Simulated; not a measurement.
# Angle-resolved view of monolayer T-HfS2, strain -1 %, part 3 of 3

How far below the vacuum do the levels of monolayer T-HfS2, strain -1 % lie, and where along the normal do they sit? Spin–orbit coupling is left out of the bands unless a step names it.

DFT, PBEsol, plane-wave PAW, scalar-relativistic; PAW set soft_1.

So far, gap on the k-mesh (eV): step 2 (relaxing the atoms) 1.13.

**3. Layer-resolved bands, DOS and potential (continued)**

Sums over each group's atoms; left-over states aren't shared out by site. Site centres, by row:

```
  group  element  shell  occupied states  centre of occupied part (eV)  centre up to the window's top (eV)
layer 1        S     3s            1.701                        -10.98                              -10.18
layer 1        S     3p            4.497                        -2.387                              -1.359
layer 2       Hf     6s           0.6022                        -8.251                               -5.31
layer 2       Hf     5d            2.756                        -4.341                               1.034
layer 2       Hf     4f               14                        -11.76                              -11.76
layer 3        S     3s            1.701                        -10.98                              -10.18
layer 3        S     3p            4.497                        -2.387                              -1.359
```

Window up to 5.8 eV. Shell moments, by row:

```
element  shell  occupied states an atom  centre of occupied part (eV)  rms width of occupied part (eV)  centre up to the window's top (eV)  rms width up to the window's top (eV)
      S     3s                    1.701                        -10.98                            2.472                              -10.18                                  4.218
      S     3p                    4.497                        -2.387                            1.414                              -1.359                                  2.722
     Hf     6s                   0.6022                        -8.251                            4.292                               -5.31                                  6.439
     Hf    6p*                   0.2481                        -3.855                              3.5                               2.621                                  4.191
     Hf     5d                    2.756                        -4.341                            3.435                               1.034                                  4.322
     Hf     4f                       14                        -11.76                           0.3969                              -11.76                                 0.4582
```

The spectra weight each projected shell by its atomic cross section (Dirac–Hartree–Slater) and angular factor, for unpolarised light with the analyser at 60° from the beam. Broadening, on top of any smearing of the DOS itself: a Gaussian of 0.35 eV and a Lorentzian of 0.05 eV plus 0.08 times the binding energy (full widths), Fermi edge at 300 K. Each atom is damped by exp[−depth/(λ cos θ)], θ = 0° from the normal, λ from the universal curve. Curves are cut 10 eV under the photon energy, above any shell that the free atom's threshold puts out of reach, or at the lower edge of the window: 10.3 eV at 21.2 eV, 14.8 eV at 40.8 eV, 14.8 eV at 250 eV, 14.8 eV at 1486.7 eV and 14.8 eV at 5414.7 eV. A star in tables and legends marks shells that hold the states left over by the projection (0.5 % of the filled ones), a stand-in for orbitals that the files don't project on. Dipole terms alone, which is rough above 3 keV; no background, satellites or final-state effects.

How the area divides among the shells (%):

```
shell  21.2 eV  40.8 eV  250 eV  1486.7 eV  5414.7 eV
 S 3s      0.0     12.9     1.8        3.2       13.3
 S 3p     51.0     20.0     4.3        2.1        2.6
Hf 5d     48.8     48.5     0.2        2.5        9.9
Hf 4f      0.0     18.4    93.7       92.0       72.9
```

Cross sections used, in Mb an electron:

```
shell  21.2 eV  40.8 eV  250 eV  1486.7 eV  5414.7 eV
 S 3s        -     0.21   0.029     9.8e-4     4.3e-5
 S 3p      1.1     0.14   0.026     2.5e-4     3.5e-6
Hf 5d      4.4      1.1  0.0046     1.0e-3     4.1e-5
Hf 4f        -    0.078    0.41     0.0073     6.2e-5
```

Regions along c: top from 10.0 to 14.4 Å, middle from 8.3 to 9.5 Å.

States with weight above 0.08 nearest the zero at K of the zone, within the window kept, -4.9 to 5.3 eV (levels that the program groups as degenerate share a row):

```
E (eV)  weight, total  weight, top  weight, middle
 -3.87           1.00         0.32            0.12
 -3.59           2.00         0.56            0.38
 -1.94           2.00         0.56            0.54
 -1.86           1.00         0.39            0.05
  2.72           1.00         0.10            0.53
  3.60           2.00         0.28            1.06
```

States with weight above 0.08 nearest the zero at Γ of the zone, within the window kept, -4.9 to 5.3 eV (levels that the program groups as degenerate share a row):

```
E (eV)  weight, total  weight, top  weight, middle
 -4.23           1.00         0.26            0.36
 -2.73           2.00         0.41            0.65
 -0.95           1.00         0.29            0.16
  0.00           2.00         0.75            0.10
  1.97           2.00         0.19            1.02
  2.73           1.00         0.25            0.21
  5.33           1.00         0.37            0.09
```

States with weight above 0.08 nearest the zero at M of the zone, within the window kept, -4.9 to 5.3 eV (levels that the program groups as degenerate share a row):

```
E (eV)  weight, total  weight, top  weight, middle
 -4.94           1.00         0.27            0.21
 -3.14           1.00         0.34            0.14
 -2.52           1.00         0.27            0.17
 -2.42           1.00         0.27            0.28
 -1.35           1.00         0.31            0.20
 -1.09           1.00         0.34            0.11
  1.13           1.00         0.21            0.30
  4.13           1.00         0.02            0.80
  4.20           1.00         0.05            0.68
```

The largest force component on a free atom is 0.046 eV/Å, a little over the usual target of 0.03 eV/Å.

**4. Summary of results**

```
ionisation potential          : 6.31 eV
electron affinity (Kohn–Sham) : 5.18 eV
```

**Reading.** The valence top of monolayer T-HfS2, strain -1 % lies 6.31 eV below the vacuum and the lowest empty level 5.18 eV. The gap on the path is indirect, from Γ to M. At 21.2 eV the valence spectrum has its highest listed peaks within 9.85 eV at 1.3 eV (S 3p), 2.5 eV (Hf 5d) and 3.4 eV (Hf 5d). At 1486.7 eV the valence spectrum has its highest listed peak within 13 eV at 11.8 eV (Hf 4f). The shell named is the one with most of the intensity, cross sections included, not always the one with most states there. In the main run, from 1486.7 eV towards hard X-rays the S 3s share grows by 10 points, as its cross section falls more slowly with photon energy than those of the shells it gains on. The structure comes from a computed Materials Project entry, not from a measurement. The strain counts from the parent's lattice, not from this functional's own. Semilocal functionals put filled localised shells such as Hf 4f too near the top of the filled states. Spin–orbit coupling is left out, which matters for the heavy atoms here. The affinity uses the Kohn–Sham gap, which is too small, so the true affinity is lower and the true ionisation potential usually higher.

Wall times of the underlying runs (HfS2, 3 atoms, cutoff 420 eV), all on 4 threads of Arm Neoverse V2, shared host:

| run | level | k-mesh | wall time |
| --- | --- | --- | --- |
| relaxation of atoms | PBEsol+D3(BJ) | 6×6×1 | 1.7 s |
| SCF, states at listed k-points and DOS | PBEsol | 12×12×1 | 4 s |

[Logs are printed without paths, hosts, clocks, repeated set-up lines and the standing remarks that a program may print on its own settings, such as how far it seeks lower states.]

[Hosts, paths, dates, database ids (printed as entryN), source tags and the programs' standing remarks are cut or masked in the printed files.]

[Maps of the electrostatic potential energy from the program leave out the sawtooth potential of an applied field or a dipole correction, so their vacuum need not be flat; work functions include it.]
